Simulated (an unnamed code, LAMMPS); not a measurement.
## How settings change the result for amorphous Zn13Cd21Se12S22 (68 atoms)

Aim: see how far forces, energy and pressure of amorphous Zn13Cd21Se12S22 (68 atoms) move when the settings change, and what each change costs. A setting counts as converged where the r.m.s. difference of forces stays under 1 % of the r.m.s. force.

Program: the unnamed code. Level of theory: Kohn-Sham DFT, PBE, PAW (set soft_2), plane waves. Results are calculated unless marked as measured.

**1. Set-up**

The cell holds 68 atoms: 13 Zn, 21 Cd, 12 Se and 22 S. Cell: a = 11.980 Å, b = 11.980 Å, c = 11.980 Å, α = 90.0°, β = 90.0°, γ = 90.0°. 68 atoms (13 Zn, 21 Cd, 12 Se, 22 S) placed at random at 4.7 g/cm³, melted at 2500 K for 10 ps at fixed volume with the Stillinger-Weber II-VI potential (Zhou et al., Phys. Rev. B 88, 085309 (2013)). Quenched from 2500 K to 300 K at 100 K/ps and fixed volume, annealed at 700 K for 50 ps, held 5 ps.

Before any run, some limits are plain. The quench rate of 100 K/ps is orders of magnitude faster than experiment, which tends to freeze in extra defects. The network of bonds at the start is that of the classical potential that made the cell, and needn't be the one that DFT or experiment would give. Only the Γ point is sampled in the main run, in a cell whose shortest periodic width is 12 Å.

**2. Making the structure**

A classical potential makes the cell, at a small fraction of what the same run would cost in DFT.

This step: classical MD, Stillinger-Weber II-VI potential (Zhou et al., Phys. Rev. B 88, 085309 (2013)) (LAMMPS 22 Jul 2025 - Update 4).

in.lmp

```
# melt-quench of Zn13Cd21Se12S22
units metal
atom_style atomic
boundary p p p
region box block 0 11.9802 0 11.9802 0 11.9802
create_box 4 box
mass 1 65.3800   # Zn
mass 2 112.4140   # Cd
mass 3 78.9710   # Se
mass 4 32.0600   # S
create_atoms 1 random 13 532207 NULL overlap 2.11 maxtry 2000
create_atoms 2 random 21 532214 NULL overlap 2.11 maxtry 2000
create_atoms 3 random 12 532221 NULL overlap 2.11 maxtry 2000
create_atoms 4 random 22 532228 NULL overlap 2.11 maxtry 2000
pair_style sw
pair_coeff * * CdTeZnSeHgS0.sw Zn Cd Se S
neigh_modify delay 0 every 1 check yes
thermo_style custom step time temp pe press density
thermo_modify norm yes
timestep 0.001
thermo 100
min_style cg
minimize 1e-4 1e-4 200 2000
reset_timestep 0
velocity all create 2500 532208 mom yes dist gaussian
fix lim all nve/limit 0.05
fix lan all langevin 2500 2500 0.1 532209 zero yes
thermo 500
run 1000 post no
unfix lim
unfix lan
thermo 1666
fix md all nvt temp 2500 2500 0.1
run 10000 post no
# [... 14 lines left out ...]
fix md all nvt temp 700 300 0.1
run 10000 post no
unfix md
thermo 2500
fix md all nvt temp 300 300 0.1
run 5000 post no
unfix md
write_dump all custom glass.dump id type xs ys zs modify sort id
```

Started as:

```
$ lmp -in in.lmp -log none -nocite
```

Numbers of over 12 decimals in the logs are rounded to 6 here.

Log:

```text
LAMMPS (22 Jul 2025 - Update 4)
Created orthogonal box = (0 0 0) to (11.9802 11.9802 11.9802)
Created 13 atoms
Created 21 atoms
Created 12 atoms
Created 22 atoms
   Step          Time           Temp          PotEng         Press         Density
         0   0              0              0.14235985     407253.97      4.6969425
       100   0.1            0             -2.1393663      9664.9006      4.6969425
       104   0.104          0             -2.1405736      9746.1594      4.6969425
Minimization stats:
  Stopping criterion = energy tolerance
  Energy initial, next-to-last, final =
[... 38 lines left out ...]
[... 8 lines left out ...]
   Step          Time           Temp          PotEng         Press         Density
[... 4 lines left out ...]
   Step          Time           Temp          PotEng         Press         Density
     98000   98             300.87484     -2.355938       5892.8132      4.6969425
    100000   100            271.17079     -2.3533176      5202.4422      4.6969425
    102500   102.5          281.58541     -2.3596135      1843.8425      4.6969425
    103000   103            297.9048      -2.3616842      4465.2435      4.6969425
```

**3. Plane-wave single point**

This run is the reference for what follows, at a cutoff of 420 eV.

input.yaml

```yaml
crystal:
  lattice:
    - [11.9802, 0.0, 0.0]
    - [0.0, 11.9802, 0.0]
    - [0.0, 0.0, 11.9802]
  atoms:
    - { symbol: Zn, position: [0.92978, 0.02787, 0.54941] }
    - { symbol: Zn, position: [0.82399, 0.34095, 0.57095] }
    - { symbol: Zn, position: [0.12393, 0.9833, 0.74483] }
    - { symbol: Zn, position: [0.10756, 0.63445, 0.81556] }
    - { symbol: Zn, position: [0.02978, 0.59025, 0.13943] }
    - { symbol: Zn, position: [0.30888, 0.06325, 0.85446] }
    - { symbol: Zn, position: [0.89925, 0.10206, 0.10436] }
    - { symbol: Zn, position: [0.05081, 0.23156, 0.80642] }
    - { symbol: Zn, position: [0.93488, 0.44246, 0.99468] }
    - { symbol: Zn, position: [0.67238, 0.50361, 0.82964] }
    - { symbol: Zn, position: [0.67644, 0.80982, 0.65139] }
    - { symbol: Zn, position: [0.24973, 0.83518, 0.59641] }
    - { symbol: Zn, position: [0.65965, 0.57553, 0.40991] }
    - { symbol: Cd, position: [0.34308, 0.45346, 0.26482] }
    - { symbol: Cd, position: [0.65538, 0.32623, 0.17704] }
    - { symbol: Cd, position: [0.51008, 0.31574, 0.54956] }
    - { symbol: Cd, position: [0.72982, 0.9041, 0.33634] }
    - { symbol: Cd, position: [0.15814, 0.41631, 0.55469] }
    - { symbol: Cd, position: [0.9528, 0.40026, 0.28519] }
    - { symbol: Cd, position: [0.3229, 0.39741, 0.91043] }
    - { symbol: Cd, position: [0.64679, 0.12825, 0.83237] }
    - { symbol: Cd, position: [0.71943, 0.68534, 0.10148] }
    - { symbol: Cd, position: [0.19857, 0.20208, 0.12523] }
    - { symbol: Cd, position: [0.50037, 0.98426, 0.13676] }
    - { symbol: Cd, position: [0.98068, 0.66344, 0.50288] }
    - { symbol: Cd, position: [0.16379, 0.86321, 0.05749] }
    - { symbol: Cd, position: [0.40129, 0.68172, 0.25005] }
    - { symbol: Cd, position: [0.25376, 0.12316, 0.43392] }
    - { symbol: Cd, position: [0.44, 0.75264, 0.89498] }
    - { symbol: Cd, position: [0.09289, 0.86635, 0.32644] }
    - { symbol: Cd, position: [0.40917, 0.8154, 0.45596] }
    - { symbol: Cd, position: [0.88978, 0.82228, 0.90874] }
    - { symbol: Cd, position: [0.60161, 0.08758, 0.4935] }
    - { symbol: Cd, position: [0.42162, 0.54612, 0.61777] }
    - { symbol: Se, position: [0.20829, 0.6293, 0.62742] }
    - { symbol: Se, position: [0.13515, 0.64725, 0.31809] }
    - { symbol: Se, position: [0.57313, 0.16834, 0.04937] }
    - { symbol: Se, position: [0.19183, 0.56442, 0.98774] }
    - { symbol: Se, position: [0.67315, 0.33208, 0.71337] }
    - { symbol: Se, position: [0.47407, 0.54558, 0.82736] }
    - { symbol: Se, position: [0.73607, 0.47696, 0.0308] }
    - { symbol: Se, position: [0.15416, 0.31075, 0.32403] }
    - { symbol: Se, position: [0.83791, 0.84306, 0.52789] }
    - { symbol: Se, position: [0.55265, 0.41833, 0.35206] }
    - { symbol: Se, position: [0.44641, 0.02043, 0.35911] }
    - { symbol: Se, position: [0.37282, 0.3247, 0.09152] }
    - { symbol: S, position: [0.91448, 0.74537, 0.10501] }
    - { symbol: S, position: [0.01467, 0.25113, 0.00442] }
    - { symbol: S, position: [0.60948, 0.84277, 0.99837] }
    - { symbol: S, position: [0.55199, 0.6899, 0.54696] }
    - { symbol: S, position: [0.62474, 0.71937, 0.27185] }
    - { symbol: S, position: [0.23978, 0.23686, 0.80291] }
    - { symbol: S, position: [0.58606, 0.98692, 0.67957] }
    - { symbol: S, position: [0.81043, 0.16541, 0.4712] }
    - { symbol: S, position: [0.84559, 0.50476, 0.44203] }
    - { symbol: S, position: [0.82861, 0.2354, 0.23491] }
    - { symbol: S, position: [0.93545, 0.54859, 0.82271] }
    - { symbol: S, position: [0.30805, 0.26614, 0.57367] }
    - { symbol: S, position: [0.73995, 0.69761, 0.8065] }
    - { symbol: S, position: [0.29256, 0.02491, 0.04331] }
    - { symbol: S, position: [0.08606, 0.8253, 0.85624] }
    - { symbol: S, position: [0.31154, 0.71891, 0.0561] }
    - { symbol: S, position: [0.12934, 0.9778, 0.51092] }
    - { symbol: S, position: [0.98675, 0.3668, 0.67753] }
    - { symbol: S, position: [0.92414, 0.94815, 0.23988] }
    - { symbol: S, position: [0.94877, 0.06608, 0.74444] }
    - { symbol: S, position: [0.37033, 0.9022, 0.74683] }
    - { symbol: S, position: [0.80026, 0.0207, 0.95122] }
kpoints:
  mp_grid: { grid: [1, 1, 1] }
hamiltonian:
  xc: pbe
scf:
  occupations: { method: fermi_dirac, width: 0.05 }
output:
  forces: true
  stress: true
  populations: intrinsic
  dos:
    method: { smearing: { sigma: 0.15 } }
    de: 0.1
    projected: { site_lists: { Cd: [Cd], S: [S], Se: [Se], Zn: [Zn] } }
  eigenvalues: true
  write_density: true
  write_potential: true
  volumetric_format: npy
  elf: true
```

Started as:

```
$ dft run input.yaml --threads 4 --pin off --max-ram 8192MiB --backend cpu --events-out ev --progress --plain --runs-dir out
```

Log:

```text
Engine: dft, x86_64-unknown-linux-gnu
Pseudopotentials: kind: paw
Pseudopotential: Zn, paw, valence charge 12, recommended cutoff 420 eV (normal), Zn.paw
Pseudopotential: Cd, paw, valence charge 20, recommended cutoff 420 eV (normal), Cd.paw
Pseudopotential: Se, paw, valence charge 16, recommended cutoff 420 eV (normal), Se.paw
Pseudopotential: S, paw, valence charge 6, recommended cutoff 420 eV (normal), S.paw
[... 5 lines on functional and potentials left out ...]
Crystal: 68 atoms, lattice volume = 1719.461 Å³
Basis set: ecut = 420 eV, 33401 PW (Γ), exchange–correlation on 162×162×162 points (8 copies of the dense FFT grid, shifted against one another)
Bands: 540, of which v1, the nominal top of the filled ones, is band 450 counted from 1 (449 counted from 0)
Symmetry: 1 space group operations
Space group: P1 (ITA 1), of the structure as read, at distance tolerance 1.2e-4 Å
k-points: 1
[... 9 lines on functional and potentials left out ...]
Initial density: superposition of atomic densities (neutral atoms: chi_scale 0, normalization atom), corrected by the library's trained network
Initial wavefunctions: pseudopotential atomic-orbital guess
Functional: x = pbe(κ = 0.804, μ = 0.219515), c = pbe(β = 0.066725)
SCF iter   1: F=—  HF=-301985.524961 eV  |F-HF|=—  |Δ(HF+E_count)|=         —  Δρ=3.42e-3  dr2=5.89e-1  ethr=1.77e-3  ⟨swp⟩=6.0  Hψ=1915  notcnv=0  defer=14
preconditioner: auto → LDOS  [insulator: Δε(μ)=0.151 eV  Ē_g=10.603 eV  σ=0.050 eV  W_gap=0.64  n_scr=436 (ndim 8)  ℏωp=22.2 eV  f_vac=0.113  D(μ)=14.33/eV (n_scr^D=56)  ε∞_Penn≈5.4  β→1.0]
SCF iter   2: F=—  HF=-301985.494544 eV  |F-HF|=—  |Δ(HF+E_count)|=   3.04e-2  Δρ=1.82e-3  dr2=1.53e-1  ethr=6.54e-5  ⟨swp⟩=3.0  Hψ=920  notcnv=0  defer=74
SCF iter   3: F=—  HF=-301985.468607 eV  |F-HF|=—  |Δ(HF+E_count)|=   2.59e-2  Δρ=8.84e-4  dr2=3.16e-2  ethr=1.70e-5  ⟨swp⟩=2.0  Hψ=879  notcnv=0  defer=74
SCF iter   4: F=—  HF=-301985.462479 eV  |F-HF|=—  |Δ(HF+E_count)|=   6.13e-3  Δρ=3.18e-4  dr2=3.37e-3  ethr=3.51e-6  ⟨swp⟩=2.0  Hψ=736  notcnv=0  defer=74
SCF iter   5: F=—  HF=-301985.462068 eV  |F-HF|=—  |Δ(HF+E_count)|=   4.11e-4  Δρ=1.73e-4  dr2=6.55e-4  ethr=3.75e-7  ⟨swp⟩=2.0  Hψ=788  notcnv=0  defer=74
SCF iter   6: F=—  HF=-301985.461895 eV  |F-HF|=—  |Δ(HF+E_count)|=   1.73e-4  Δρ=6.27e-5  dr2=1.26e-4  ethr=7.28e-8  ⟨swp⟩=2.0  Hψ=668  notcnv=0  defer=74
SCF iter   7: F=—  HF=-301985.462004 eV  |F-HF|=—  |Δ(HF+E_count)|=   1.09e-4  Δρ=3.50e-5  dr2=4.30e-5  ethr=1.40e-8  ⟨swp⟩=2.0  Hψ=634  notcnv=0  defer=74
SCF iter   8: F=—  HF=-301985.465897 eV  |F-HF|=—  |Δ(HF+E_count)|=   3.89e-3  Δρ=2.10e-5  dr2=1.52e-5  ethr=4.78e-9  ⟨swp⟩=2.0  Hψ=633  notcnv=0  defer=74
SCF iter   9: F=—  HF=-301985.465895 eV  |F-HF|=—  |Δ(HF+E_count)|=   1.67e-6  Δρ=1.39e-5  dr2=6.83e-6  ethr=1.68e-9  ⟨swp⟩=2.0  Hψ=633  notcnv=0  defer=74
SCF iter  10: F=—  HF=-301985.465894 eV  |F-HF|=—  |Δ(HF+E_count)|=   7.79e-7  Δρ=8.78e-6  dr2=2.82e-6  ethr=7.59e-10  ⟨swp⟩=2.0  Hψ=634  notcnv=0  defer=74
SCF iter  11: F=—  HF=-301985.465894 eV  |F-HF|=—  |Δ(HF+E_count)|=   3.93e-7  Δρ=4.54e-6  dr2=7.36e-7  ethr=3.13e-10  ⟨swp⟩=2.0  Hψ=634  notcnv=0  defer=74
SCF iter  12: F=—  HF=-301985.465894 eV  |F-HF|=—  |Δ(HF+E_count)|=   7.63e-8  Δρ=2.40e-6  dr2=1.69e-7  ethr=8.18e-11  ⟨swp⟩=2.0  Hψ=634  notcnv=0  defer=74
SCF iter  13: F=-301985.465894 eV  HF=-301985.465894 eV  |F-HF|=3.62e-8  |Δ(HF+E_count)|=   2.10e-8  Δρ=1.23e-6  dr2=4.28e-8  ethr=1.11e-11  ⟨swp⟩=13.0  Hψ=3793  notcnv=0
SCF 1 converged in 13 iterations: F = -301985.465894 eV  dr2 = 4.28e-8
  greatest PAW one-centre occupation: 1.000 electrons in one spin orbital (limit 2), on the Cd atom at site 30 (counted from 0), in its partial waves of l = 0
SCF converged after 13 iterations
Free energy (F): -301985.465894 eV
Harris-Foulkes:  -301985.465894 eV  (|F-HF|=3.62e-8)
Internal energy: -301985.299086 eV  (E = F + TS)
E sigma→0 (E₀):  -301985.382490 eV
Entropy (-TS):   -0.166808 eV (-2.453 meV/atom)
Fermi energy:    7.080699 eV
--- Per-component energies (eV) ---
  E_band       = -15807.971266
  E_kinetic    = 16034.104550
  E_local      = -149809.841345  (includes V_loc(G=0)·N_el)
  E_nonlocal   = 2173.707995
  E_hartree    = 69093.495086
  E_xc         = -8851.100288
  E_vxc        = -8389.132096  (∫ρ·V_xc dr)
  E_paw        = -145663.354130  (= ΣΔE_a)
  E_vpaw       = -14003.792969  (= ΣTr[D̂ρ^β])
  E_aug_tail   = -0.011456  (compensation charges beyond the density's cutoff)
  E_ewald      = -84962.299497
  E_smearing   = -0.166808  (= −TS)
  E_closure    = -0.000000  (closes the sum)
  Σ components = -301985.465894   (vs F -301985.465894, Δ=0.00e0)
--- Forces (eV/Å), atoms counted from 1 ---
  atom   1  Zn    -0.30298864     0.38158929     0.43687516
  atom   2  Zn     0.27112177    -0.25588547    -0.15846147
  atom   3  Zn    -0.61630693    -0.44169795    -0.08005916
  atom   4  Zn    -0.07641641     0.10744954    -0.20622236
  atom   5  Zn    -0.06853348     0.26030816     0.05422221
  atom   6  Zn     0.01585557    -0.17213518    -0.20057964
  atom   7  Zn    -0.46584185     0.32027442    -0.24583396
  atom   8  Zn    -0.81069255    -0.27141698     0.13246837
  atom   9  Zn     0.30144959    -0.18498590    -0.04974441
  atom  10  Zn     0.37108679     0.41330695     0.37523988
  atom  11  Zn     0.03833296    -0.10357942     0.69389160
  atom  12  Zn    -0.02328179     0.22693033     0.33934520
  atom  13  Zn     0.30541327     0.88553050     0.07577953
  atom  14  Cd    -0.46845985    -0.12105567     0.24384325
[...]
atom  67  S     -1.44138871     0.57711075     0.20680208
  atom  68  S      0.32448410     0.14699782     0.20612846
  max |Σ_I F_I| component: 3.22e-5 eV/Å
--- Stress (GPa, compression-positive) ---
        0.459157       0.481906      -0.510640
        0.481906      -0.826273      -0.594122
       -0.510640      -0.594122       0.712496
  P = ⅓ Tr σ = 0.1151 GPa (1.151 kbar)
--- Band table (eV) ---
  k-point 0: bands = ["-95.9391", "-95.8053", "-95.7817", "-95.7814", [... 524 levels ...], "12.8795", "12.9155", "12.9510", "13.0133", "13.0349", "13.0711", "13.1129", "13.1685", "13.2559", "13.2858", "13.2985", "13.3336"]
--- intrinsic populations: 68 sites ---
  site symbol       q [e]
     0     Zn     10.7940
     1     Zn     10.7864
     2     Zn     10.9609
[...]
67      S      6.9724
  spilling = 0.000000 (of n_electrons = 900.000000)
```

The job ended after 23 s (4 threads of Intel Xeon 6975P-C (Granite Rapids), shared host; peak memory 2.8 GiB; 85 s of CPU time).

The column dr2 measures how far the density is from self-consistency, as an energy; F and HF (Harris–Foulkes) agree once it is small.

Numbers from this run:

| Quantity | Value |
| --- | --- |
| free energy | -301985.4659 eV |
| free energy per atom | -4440.9627 eV/atom |
| SCF cycles | 13 |
| pressure | 0.1151 GPa |
| r.m.s. force component | 0.4493 eV/Å |
| longest force | 1.965 eV/Å |
| Fermi energy | 7.081 eV |
| levels partly filled by over 2 per cent | 4 |

The r.m.s. force component of 0.45 eV/Å and the pressure of 0.12 GPa set the scale for the differences below.

**4. Cutoff 500 eV**

A higher cutoff tests whether the basis of the reference is converged. It goes from 420 to 500 eV.

input.yaml: that of step 3 with these lines changed.

```diff
@@ -16,3 +16,3 @@
   stress: true
-  populations: intrinsic
+  populations: true
   dos:
@@ -22,5 +22,3 @@
   eigenvalues: true
-  write_density: true
-  write_potential: true
-  volumetric_format: npy
-  elf: true
+basis:
+  ecutwfc: "500 eV"
```

Log:

```text
[...]
Crystal: 68 atoms, lattice volume = 1719.461 Å³
Basis set: ecut = 500 eV, 43723 PW (Γ), exchange–correlation on 180×180×180 points (8 copies of the dense FFT grid, shifted against one another)
Bands: 540, of which v1, the nominal top of the filled ones, is band 450 counted from 1 (449 counted from 0)
Symmetry: 1 space group operations
[...]
k-points: 1
[...]
SCF iter   1: F=—  HF=-301985.612654 eV  |F-HF|=—  |Δ(HF+E_count)|=         —  Δρ=3.45e-3  dr2=5.90e-1  ethr=1.77e-3  ⟨swp⟩=6.0  Hψ=1917  notcnv=0  defer=18
[...]
SCF iter  12: F=—  HF=-301985.550997 eV  |F-HF|=—  |Δ(HF+E_count)|=   6.58e-8  Δρ=2.43e-6  dr2=1.73e-7  ethr=7.74e-11  ⟨swp⟩=2.0  Hψ=634  notcnv=0  defer=74
SCF iter  13: F=-301985.550996 eV  HF=-301985.550997 eV  |F-HF|=3.78e-8  |Δ(HF+E_count)|=   2.19e-8  Δρ=1.25e-6  dr2=4.40e-8  ethr=1.11e-11  ⟨swp⟩=10.0  Hψ=2486  notcnv=0
SCF 1 converged in 13 iterations: F = -301985.550996 eV  dr2 = 4.40e-8
[...]
SCF converged after 13 iterations
Free energy (F): -301985.550996 eV
[...]
Internal energy: -301985.384206 eV  (E = F + TS)
E sigma→0 (E₀):  -301985.467601 eV
Entropy (-TS):   -0.166791 eV (-2.453 meV/atom)
Fermi energy:    7.080327 eV
[...]
Σ components = -301985.550996   (vs F -301985.550996, Δ=0.00e0)
--- Forces (eV/Å), atoms counted from 1 ---
  atom   1  Zn    -0.30293262     0.38145569     0.43695220
  atom   2  Zn     0.27120629    -0.25584725    -0.15850182
  atom   3  Zn    -0.61671370    -0.44184795    -0.08000420
  atom   4  Zn    -0.07660858     0.10753938    -0.20593080
[...]
atom  68  S      0.32457833     0.14721510     0.20636569
  max |Σ_I F_I| component: 2.77e-5 eV/Å
--- Stress (GPa, compression-positive) ---
        0.455448       0.482144      -0.510760
        0.482144      -0.830065      -0.593834
       -0.510760      -0.593834       0.708940
  P = ⅓ Tr σ = 0.1114 GPa (1.114 kbar)
--- Band table (eV) ---
[...]
--- Löwdin populations: 68 sites ---
  site symbol       q [e]
     0     Zn     10.7709
     1     Zn     10.7662
     2     Zn     10.9288
[...]
67      S      6.8095
  spilling = 0.008000 (of n_electrons = 900.000000)
```

Run time: 29 s. Hardware: 4 threads; peak memory 3.5 GiB; 1.7 min of CPU time.

Forces differ from the reference by 0.23 meV/Å r.m.s., 0.051 % of their size, well within a tolerance of 1 %; the energy by -1.3 meV/atom.

(Continued in part 2 of 3.)

[Logs are printed without paths, hosts, clocks, repeated set-up lines and the standing remarks that a program may print on its own settings, such as how far it seeks lower states.]

[Hosts, paths, dates, database ids (printed as entryN), source tags and the programs' standing remarks are cut or masked in the printed files.]
